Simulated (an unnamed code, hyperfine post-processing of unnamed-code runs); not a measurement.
# A contact shift by hand: 25Mg in Mg6MnO8

A spin-polarised calculation (DFT, PBEsol+U, plane-wave PAW, default files (PAW set soft_2), collinear spin, scalar-relativistic; the unnamed code) with all Mn moments parallel (S = 1.5 each) puts a spin density ρ↑ − ρ↓ of 0.1465 e/Å³, counted along the moments, at one Mg nucleus (2 Mn through links of 95° (4)). Take g = 2, spin-only moments and Θ = 0 K (a pure Curie law); γ/2π of 25Mg is -2.6083 MHz/T.

**Task.** Find the contact field, the hyperfine constant and the contact shift at 340 K and 290 K, supposing that the crystal is a paramagnet with these local moments at both.

1. A spin density ρ_s carries a moment density μB ρ_s, and the contact field is B_c = (2μ₀/3) μB ρ_s. For 1 e/Å³ that is 7.769 T, so B_c = 1.138 T.

2. With H = A S·I summed over the ions, A = γB_c/(2πS) = -2.6083 × 1.138 / 1.5 = -1.98 MHz.

3. In a field B0 the paramagnet reaches only a fraction of saturation, M/M_sat = g μB (S + 1) B0 / [3 k_B (T − Θ)]. At 340 K this is 3.2927e-03 per tesla, or 3.85 % at 11.7 T.

4. The shift is that fraction of B_c over B0, so B0 drops out: δ = 1.138 × 3.2927e-03 × 10⁶ = 3750 ppm at 340 K.

5. At 290 K it scales by (340 − Θ)/(290 − Θ) = 1.172, to 4390 ppm.

6. The sign says that the spin at the nucleus is parallel to the Mn moments, as where half-filled orbitals delocalise onto the site. Over this level and the 2 others of the session's ladder with the same moment and an open gap (any hybrids aside), the field runs from 0.982 to 1.26 T. Orbital and pseudocontact parts are not included.

The run (unnamed code, SCF and fields at the nuclei, PBEsol+U, spin-polarised, Mg6MnO8, 15 atoms, k-mesh 5×5×5, cutoff 420 eV) took 12 s on 4 threads of Arm Neoverse V1, shared host.

[Hosts, paths, dates, database ids (printed as entryN), source tags and the programs' standing remarks are cut or masked in the printed files.]
